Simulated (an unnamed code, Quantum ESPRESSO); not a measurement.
# CeMg (Pm-3m): what goes wrong in a phonon run

What do faulty inputs do to a phonon run on CeMg (Pm-3m)?

Method: DFT PBEsol, scalar-relativistic, plane waves, PseudoDojo norm-conserving, 4f in core pseudopotentials, in Quantum ESPRESSO 7.5.

**1. Set-up**

It takes space group Pm-3m (No. 221, cubic). The conventional cell has a = 3.879 Å, b = 3.879 Å, c = 3.879 Å, α = 90.00°, β = 90.00°, γ = 90.00°. Nearest to Ce lie 8 Mg at 3.36 Å. Nearest to Mg lie 8 Ce at 3.36 Å. Farther neighbours are not listed.

**2. Self-consistent run for the response**

Perturbation theory inherits every error of the wavefunctions, so the threshold is set near the limit of the arithmetic. Occupations are smeared.

The input, scf.in:

```
&CONTROL
  calculation = 'scf'
  prefix      = 'x'
  outdir      = './tmp'
  pseudo_dir  = './pseudo'
  tprnfor     = .true.
  tstress     = .true.
/
&SYSTEM
  ibrav       = 0
  nat         = 2
  ntyp        = 2
  ecutwfc     = 76.0
  input_dft   = 'pbesol'
  occupations = 'smearing'
  smearing    = 'mv'
  degauss     = 0.02
/
&ELECTRONS
  conv_thr         = 1.0d-12
  mixing_beta      = 0.7
  electron_maxstep = 100
/
ATOMIC_SPECIES
 Ce    140.1160  Ce.upf
 Mg     24.3050  Mg.upf
CELL_PARAMETERS angstrom
     3.879139192    0.000000000    0.000000000
     0.000000000    3.879139192    0.000000000
     0.000000000    0.000000000    3.879139192
ATOMIC_POSITIONS crystal
 Ce     0.500000000   0.500000000   0.500000000
 Mg     0.000000000   0.000000000   0.000000000
K_POINTS automatic
 8 8 8 0 0 0
```

Started as:

```console
$ OMP_NUM_THREADS=1 mpirun -n 4 pw.x -nk 4 -in scf.in > scf.out
```

Log:

```text
[banners, grids, parts of the stress and lines that vanish by symmetry left out]
Program PWSCF v.7.5
     IMPORTANT: XC functional enforced from input :
     Exchange-correlation= PBESOL
                           (   1   4  10   8   0   0   0)
[...]
kinetic-energy cutoff     =      76.0000  Ry
     charge density cutoff     =     304.0000  Ry
     scf convergence threshold =      1.0E-12
[...]
Exchange-correlation= PBESOL
                           (   1   4  10   8   0   0   0)
[...]
48 Sym. Ops., with inversion, found
[...]
number of k points=    35  Marzari-Vanderbilt smearing, width (Ry)=  0.0200
[...]
End of self-consistent calculation
[...]
the Fermi energy is     8.9209 ev
!    total energy              =    -189.97054413 Ry
[...]
convergence has been achieved in   9 iterations
[...]
atom    1 type  1   force =     0.00000000    0.00000000    0.00000000
     atom    2 type  2   force =     0.00000000    0.00000000    0.00000000
     Total force =     0.000000     Total SCF correction =     0.000000
[...]
total   stress  (Ry/bohr**3)                   (kbar)     P=       -0.68
[...]
XML data file, charge density, pseudopotentials, collected wavefunctions

   JOB DONE.
```

Elapsed: 9.2 s, on 4 MPI ranks of Intel Xeon Platinum 8488C (Sapphire Rapids), shared host; 36 s of CPU time.

This step gave:

| Item | Value |
| --- | --- |
| volume per atom | 29.19 Å³ |
| pressure | -0.068 GPa |
| gap on the k-mesh | 0 eV |

The cell stands at -0.068 GPa, close enough for phonons.

**3. Linear response at Γ**

At q = 0 one unit cell holds all displacements; symmetry groups them into irreducible representations that are solved one by one. With smeared occupations no response to a homogeneous field can be asked.

The input, ph.in:

```
phonons
&INPUTPH
  prefix       = 'x'
  outdir       = './tmp'
  fildyn       = 'g.dyn'
  tr2_ph       = 1.0d-18
  alpha_mix(1) = 0.4
  nmix_ph      = 8
/
0.000000000 0.000000000 0.000000000
```

Started as:

```console
$ OMP_NUM_THREADS=1 mpirun -n 4 ph.x -nk 4 -in ph.in > ph.out
```

Log:

```text
[banners, grids, parts of the stress and lines that vanish by symmetry left out]
[banner, memory and clock lines left out]
Program PHONON v.7.5

     ./tmp/x.save/

     IMPORTANT: XC functional enforced from input :
     Exchange-correlation= PBESOL
                           (   1   4  10   8   0   0   0)
     Any further DFT definition will be discarded
     Please, verify this is what you really want

     G-vector sticks info

     Reading collected, re-writing distributed wavefunctions in ./tmp/

     Number and degeneracy of irreps per q-point
       N         xq(1)         xq(2)         xq(3)   N irreps
       1   0.000000000   0.000000000   0.000000000       2
        3   3

     Calculation of q =    0.0000000   0.0000000   0.0000000

     phonons

     bravais-lattice index     =            0
     lattice parameter (alat)  =       7.3305  a.u.
     unit-cell volume          =     393.9152 (a.u.)^3
     number of atoms/cell      =            2
     number of atomic types    =            2
     kinetic-energy cut-off    =      76.0000  Ry
     charge density cut-off    =     304.0000  Ry
     convergence threshold     =      1.0E-18
     beta                      =       0.4000
     number of iterations used =            8
     Exchange-correlation= PBESOL
                           (   1   4  10   8   0   0   0)

     celldm(1)=    7.33051  celldm(2)=    0.00000  celldm(3)=    0.00000
     celldm(4)=    0.00000  celldm(5)=    0.00000  celldm(6)=    0.00000

     crystal axes: (cart. coord. in units of alat)
               a(1) = (  1.0000  0.0000  0.0000 )
               a(2) = (  0.0000  1.0000  0.0000 )
               a(3) = (  0.0000  0.0000  1.0000 )

     reciprocal axes: (cart. coord. in units 2 pi/alat)
               b(1) = (  1.0000  0.0000  0.0000 )
               b(2) = (  0.0000  1.0000  0.0000 )
               b(3) = (  0.0000  0.0000  1.0000 )

     Atoms inside the unit cell:

     Cartesian axes

     site n.  atom      mass           positions (alat units)
        1  Ce    140.1160   tau(    1) = (    0.50000    0.50000    0.50000  )
        2  Mg     24.3050   tau(    2) = (    0.00000    0.00000    0.00000  )

     Computing dynamical matrix for
                    q = (   0.0000000   0.0000000   0.0000000 )

     49 Sym.Ops. (with q -> -q+G )

     G cutoff =  413.7922  (  35273 G-vectors)     FFT grid: ( 45, 45, 45)

     number of k points=    35  Marzari-Vanderbilt smearing, width (Ry)=  0.0200
                       cart. coord. in units 2pi/alat
        k(    1) = (   0.0000000   0.0000000   0.0000000), wk =   0.0039062
        k(    2) = (   0.0000000   0.0000000   0.1250000), wk =   0.0234375
        k(    3) = (   0.0000000   0.0000000   0.2500000), wk =   0.0234375
        [... further k-points left out ...]

     PseudoPot. # 1 for Ce read from file:
     ./pseudo/Ce.upf
     Pseudo is Norm-conserving + core correction, Zval = 11.0
     Using radial grid of 1804 points,  7 beta functions with:
                l(1) =   0
                l(2) =   0
                l(3) =   1
                l(4) =   1
                l(5) =   2
                l(6) =   2
                l(7) =   3

     PseudoPot. # 2 for Mg read from file:
     ./pseudo/Mg.upf
     Pseudo is Norm-conserving, Zval = 10.0
     Using radial grid of 1510 points,  4 beta functions with:
                l(1) =   0
                l(2) =   0
                l(3) =   1
                l(4) =   1

     Mode symmetry, O_h (m-3m)  point group:

     Atomic displacements:
     There are    2 irreducible representations

     Representation     1      3 modes -  To be done

     Representation     2      3 modes -  To be done

     Alpha used in Ewald sum =   2.8000

     Representation #   1 modes #   1   2   3

     Self-consistent Calculation
      thresh= 1.000E-02 alpha_mix =  0.400 |ddv_scf|^2 =  1.573E-06
      thresh= 1.254E-04 alpha_mix =  0.400 |ddv_scf|^2 =  1.506E-07
      thresh= 3.881E-05 alpha_mix =  0.400 |ddv_scf|^2 =  1.016E-08
      thresh= 1.008E-05 alpha_mix =  0.400 |ddv_scf|^2 =  3.398E-10
      thresh= 1.843E-06 alpha_mix =  0.400 |ddv_scf|^2 =  7.920E-12
      thresh= 2.814E-07 alpha_mix =  0.400 |ddv_scf|^2 =  5.809E-13
      thresh= 7.622E-08 alpha_mix =  0.400 |ddv_scf|^2 =  2.697E-15
      thresh= 5.193E-09 alpha_mix =  0.400 |ddv_scf|^2 =  1.043E-17
      thresh= 3.230E-10 alpha_mix =  0.400 |ddv_scf|^2 =  1.157E-18
      thresh= 1.076E-10 alpha_mix =  0.400 |ddv_scf|^2 =  9.090E-21

     End of self-consistent calculation

     Convergence has been achieved

     Representation #   2 modes #   4   5   6

     Self-consistent Calculation
      thresh= 1.000E-02 alpha_mix =  0.400 |ddv_scf|^2 =  4.088E-07
      thresh= 6.394E-05 alpha_mix =  0.400 |ddv_scf|^2 =  1.294E-08
      thresh= 1.137E-05 alpha_mix =  0.400 |ddv_scf|^2 =  8.060E-10
      thresh= 2.839E-06 alpha_mix =  0.400 |ddv_scf|^2 =  5.756E-12
      thresh= 2.399E-07 alpha_mix =  0.400 |ddv_scf|^2 =  2.557E-13
      thresh= 5.057E-08 alpha_mix =  0.400 |ddv_scf|^2 =  3.833E-14
      thresh= 1.958E-08 alpha_mix =  0.400 |ddv_scf|^2 =  7.379E-16
      thresh= 2.716E-09 alpha_mix =  0.400 |ddv_scf|^2 =  4.987E-18
      thresh= 2.233E-10 alpha_mix =  0.400 |ddv_scf|^2 =  1.262E-18
      thresh= 1.123E-10 alpha_mix =  0.400 |ddv_scf|^2 =  4.055E-21

     End of self-consistent calculation

     Convergence has been achieved

     Number of q in the star =    1
     List of q in the star:
          1   0.000000000   0.000000000   0.000000000

     Diagonalizing the dynamical matrix

     q = (    0.000000000   0.000000000   0.000000000 )

 **************************************************************************
     freq (    1) =       0.482836 [THz] =      16.105663 [cm-1]
     freq (    2) =       0.482836 [THz] =      16.105663 [cm-1]
     freq (    3) =       0.482836 [THz] =      16.105663 [cm-1]
     freq (    4) =       6.321183 [THz] =     210.851974 [cm-1]
     freq (    5) =       6.321183 [THz] =     210.851974 [cm-1]
     freq (    6) =       6.321183 [THz] =     210.851974 [cm-1]
 **************************************************************************

     Mode symmetry, O_h (m-3m)  point group:

     freq (   1-   3) =         16.1  [cm-1]   --> T_1u G_15  G_4- I
     freq (   4-   6) =        210.9  [cm-1]   --> T_1u G_15  G_4- I
```

Elapsed: 2.3 min, on 4 MPI ranks; 9.2 min of CPU time.

Numbers from this step:

```
largest acoustic frequency at the zone centre before the sum rule : 16.11 cm⁻¹
highest optical zone-centre mode (no LO-TO term)                  : 210.8 cm⁻¹
lowest optical zone-centre mode                                   : 210.8 cm⁻¹
```

The acoustic modes at Γ come out as far as 16.1 cm⁻¹ from zero, where they should vanish, a sizeable error of basis and grid or of the response kernel of this functional.

**4. Linear response at Γ: a threshold far too loose**

It starts from a fresh copy of the ground state of step 2.

The input, ph.in:

```
phonons
&INPUTPH
  prefix       = 'x'
  outdir       = './tmp'
  fildyn       = 'b.dyn'
  tr2_ph       = 1.0d-04
  alpha_mix(1) = 0.4
  nmix_ph      = 8
/
0.000000000 0.000000000 0.000000000
```

Log:

```text
[banners, grids, parts of the stress and lines that vanish by symmetry left out]
[banner, memory and clock lines left out]
Program PHONON v.7.5

     ./tmp/x.save/

     IMPORTANT: XC functional enforced from input :
     Exchange-correlation= PBESOL
                           (   1   4  10   8   0   0   0)
     Any further DFT definition will be discarded
     Please, verify this is what you really want

     G-vector sticks info

     Reading collected, re-writing distributed wavefunctions in ./tmp/

     Number and degeneracy of irreps per q-point
       N         xq(1)         xq(2)         xq(3)   N irreps
       1   0.000000000   0.000000000   0.000000000       2
        3   3

     Calculation of q =    0.0000000   0.0000000   0.0000000

     phonons

     bravais-lattice index     =            0
     lattice parameter (alat)  =       7.3305  a.u.
     unit-cell volume          =     393.9152 (a.u.)^3
     number of atoms/cell      =            2
     number of atomic types    =            2
     kinetic-energy cut-off    =      76.0000  Ry
     charge density cut-off    =     304.0000  Ry
     convergence threshold     =      1.0E-04
     beta                      =       0.4000
     number of iterations used =            8
     Exchange-correlation= PBESOL
                           (   1   4  10   8   0   0   0)

     celldm(1)=    7.33051  celldm(2)=    0.00000  celldm(3)=    0.00000
     celldm(4)=    0.00000  celldm(5)=    0.00000  celldm(6)=    0.00000

     crystal axes: (cart. coord. in units of alat)
               a(1) = (  1.0000  0.0000  0.0000 )
               a(2) = (  0.0000  1.0000  0.0000 )
               a(3) = (  0.0000  0.0000  1.0000 )

     reciprocal axes: (cart. coord. in units 2 pi/alat)
               b(1) = (  1.0000  0.0000  0.0000 )
               b(2) = (  0.0000  1.0000  0.0000 )
               b(3) = (  0.0000  0.0000  1.0000 )

     Atoms inside the unit cell:

     Cartesian axes

     site n.  atom      mass           positions (alat units)
        1  Ce    140.1160   tau(    1) = (    0.50000    0.50000    0.50000  )
        2  Mg     24.3050   tau(    2) = (    0.00000    0.00000    0.00000  )

     Computing dynamical matrix for
                    q = (   0.0000000   0.0000000   0.0000000 )

     49 Sym.Ops. (with q -> -q+G )

     G cutoff =  413.7922  (  35273 G-vectors)     FFT grid: ( 45, 45, 45)

     number of k points=    35  Marzari-Vanderbilt smearing, width (Ry)=  0.0200
                       cart. coord. in units 2pi/alat
        k(    1) = (   0.0000000   0.0000000   0.0000000), wk =   0.0039062
        k(    2) = (   0.0000000   0.0000000   0.1250000), wk =   0.0234375
        k(    3) = (   0.0000000   0.0000000   0.2500000), wk =   0.0234375
        [... further k-points left out ...]

     PseudoPot. # 1 for Ce read from file:
     ./pseudo/Ce.upf
     Pseudo is Norm-conserving + core correction, Zval = 11.0
     Using radial grid of 1804 points,  7 beta functions with:
                l(1) =   0
                l(2) =   0
                l(3) =   1
                l(4) =   1
                l(5) =   2
                l(6) =   2
                l(7) =   3

     PseudoPot. # 2 for Mg read from file:
     ./pseudo/Mg.upf
     Pseudo is Norm-conserving, Zval = 10.0
     Using radial grid of 1510 points,  4 beta functions with:
                l(1) =   0
                l(2) =   0
                l(3) =   1
                l(4) =   1

     Mode symmetry, O_h (m-3m)  point group:

     Atomic displacements:
     There are    2 irreducible representations

     Representation     1      3 modes -  To be done

     Representation     2      3 modes -  To be done

     Alpha used in Ewald sum =   2.8000

     Representation #   1 modes #   1   2   3

     Self-consistent Calculation
      thresh= 1.000E-02 alpha_mix =  0.400 |ddv_scf|^2 =  1.573E-06

     End of self-consistent calculation

     Convergence has been achieved

     Representation #   2 modes #   4   5   6

     Self-consistent Calculation
      thresh= 1.000E-02 alpha_mix =  0.400 |ddv_scf|^2 =  4.088E-07

     End of self-consistent calculation

     Convergence has been achieved

     Number of q in the star =    1
     List of q in the star:
          1   0.000000000   0.000000000   0.000000000

     Diagonalizing the dynamical matrix

     q = (    0.000000000   0.000000000   0.000000000 )

 **************************************************************************
     freq (    1) =    -258.716859 [THz] =   -8629.865511 [cm-1]
     freq (    2) =    -258.716859 [THz] =   -8629.865511 [cm-1]
     freq (    3) =    -258.716859 [THz] =   -8629.865511 [cm-1]
     freq (    4) =     -32.919529 [THz] =   -1098.077285 [cm-1]
     freq (    5) =     -32.919529 [THz] =   -1098.077285 [cm-1]
     freq (    6) =     -32.919529 [THz] =   -1098.077285 [cm-1]
 **************************************************************************

     Mode symmetry, O_h (m-3m)  point group:

     freq (   1-   3) =      -8629.9  [cm-1]   --> T_1u G_15  G_4- I
     freq (   4-   6) =      -1098.1  [cm-1]   --> T_1u G_15  G_4- I
```

Wall time 12 s (4 MPI ranks); 45 s of CPU time.

The run ended normally, but on settings that are not sound.

The fault: a threshold far too loose; the modes run from -8630 to -1098 cm⁻¹, where the sound run has 16 to 211 cm⁻¹.

The self-consistent response stops after a few iterations; the threshold belongs many orders lower.

**5. Zone-centre response: alpha_mix out of range**

A fault is put into the input on purpose.

It starts from a fresh copy of the ground state of step 2.

The input, ph.in:

```
phonons
&INPUTPH
  prefix       = 'x'
  outdir       = './tmp'
  fildyn       = 'b.dyn'
  tr2_ph       = 1.0d-18
  alpha_mix(1) = 1.5
  nmix_ph      = 8
/
0.000000000 0.000000000 0.000000000
```

Log:

```text
[banner, memory and clock lines left out]
Program PHONON v.7.5

 %%%%%%%%%%%%%%%%%%%%%%%%%%%%%%%%%%%%%%%%%%%%%%%%%%%%%%%%%%%%%%%%%%%%%%%%%%%%%%
     Error in routine phq_readin (1):
      Wrong alpha_mix
 %%%%%%%%%%%%%%%%%%%%%%%%%%%%%%%%%%%%%%%%%%%%%%%%%%%%%%%%%%%%%%%%%%%%%%%%%%%%%%

     stopping ...
[abort message of the MPI launcher left out]
[abort message of the MPI launcher left out]
```

The job ended after 0.65 s (4 MPI ranks).

The program refused the input: “Error in routine phq_readin (1)”.

The fault: alpha_mix out of range.

The mixing factor has to lie between 0 and 1.

**6. Summary of results**

| Item | Value |
| --- | --- |
| A threshold far too loose (ph.x) | ran to the end; the modes run from -8630 to -1098 cm⁻¹, where the sound run has 16 to 211 cm⁻¹ |
| Alpha_mix out of range (ph.x) | refused: Error in routine phq_readin (1) |

**Reading.** An error message ends the chain for alpha_mix out of range. It runs on without an error for a threshold far too loose; there the results, not the exit status, have to be read.

[Host names and launcher messages were left out of these logs when they were recorded.]

[Logs are printed without paths, hosts, clocks, repeated set-up lines and the standing remarks that a program may print on its own settings, such as how far it seeks lower states.]

[Hosts, paths, dates, database ids (printed as entryN), source tags and the programs' standing remarks are cut or masked in the printed files.]
